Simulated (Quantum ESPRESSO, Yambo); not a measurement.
Two runs on MgO (Fm-3m).

```
Mg O
1.0
     0.00000    2.09700    2.09700
     2.09700    0.00000    2.09700
     2.09700    2.09700    0.00000
Mg O
1 1
Direct
  0.00000 0.00000 0.00000
  0.50000 0.50000 0.50000
```

The cell and positions are those that the Materials Project relaxed with its own functionals (PBE, PBE+U or r2SCAN), kept fixed.

The first (Yambo, G0W0 on PBE, norm-conserving files, 4×4×4 mesh, 84 bands, screening to 210.9 eV, Godby-Needs plasmon pole) moved the gap on the mesh from 4.89 eV to 7.16 eV.

Q: What gap does the second give (Yambo, evGW0 on PBE, norm-conserving files, 4×4×4 mesh, 84 bands, screening to 210.9 eV, Godby-Needs plasmon pole, carried to self-consistency)?

7.44 eV, that is +0.28 eV from the first. Updating the levels in G widens the gap a little.

The 4×4×4 mesh is coarse for this cell, which bears on the long-range parts of exchange and screening.

Measured cost of this study's runs, whether or not they are used above (PBE, MgO, 2 atoms, cutoff 76 Ry), all on 4 MPI ranks of Arm Neoverse V1, shared host:

| program | run | k-mesh | bands | wall time |
| --- | --- | --- | --- | --- |
| Quantum ESPRESSO's pw.x | SCF | 8×8×8 | – | 2.1 s |
| Quantum ESPRESSO's pw.x | states at fixed density | 4×4×4 | 84 | 1.9 s |

Each time is that of one step. Some steps read the files of earlier runs, which need not all be listed here.

[Paths, hosts, dates, memory and timing lines, banners, echoed tables and standing remarks are left out of the program output.]

[Logs are printed without paths, hosts, clocks, repeated set-up lines and the standing remarks that a program may print on its own settings, such as how far it seeks lower states.]

[Runs of the session that timed out or met a known fault of the program may be left out.]

[Hosts, paths, dates, database ids (printed as entryN), source tags and the programs' standing remarks are cut or masked in the printed files.]

[This study's Quantum ESPRESSO runs used version 7.5.]
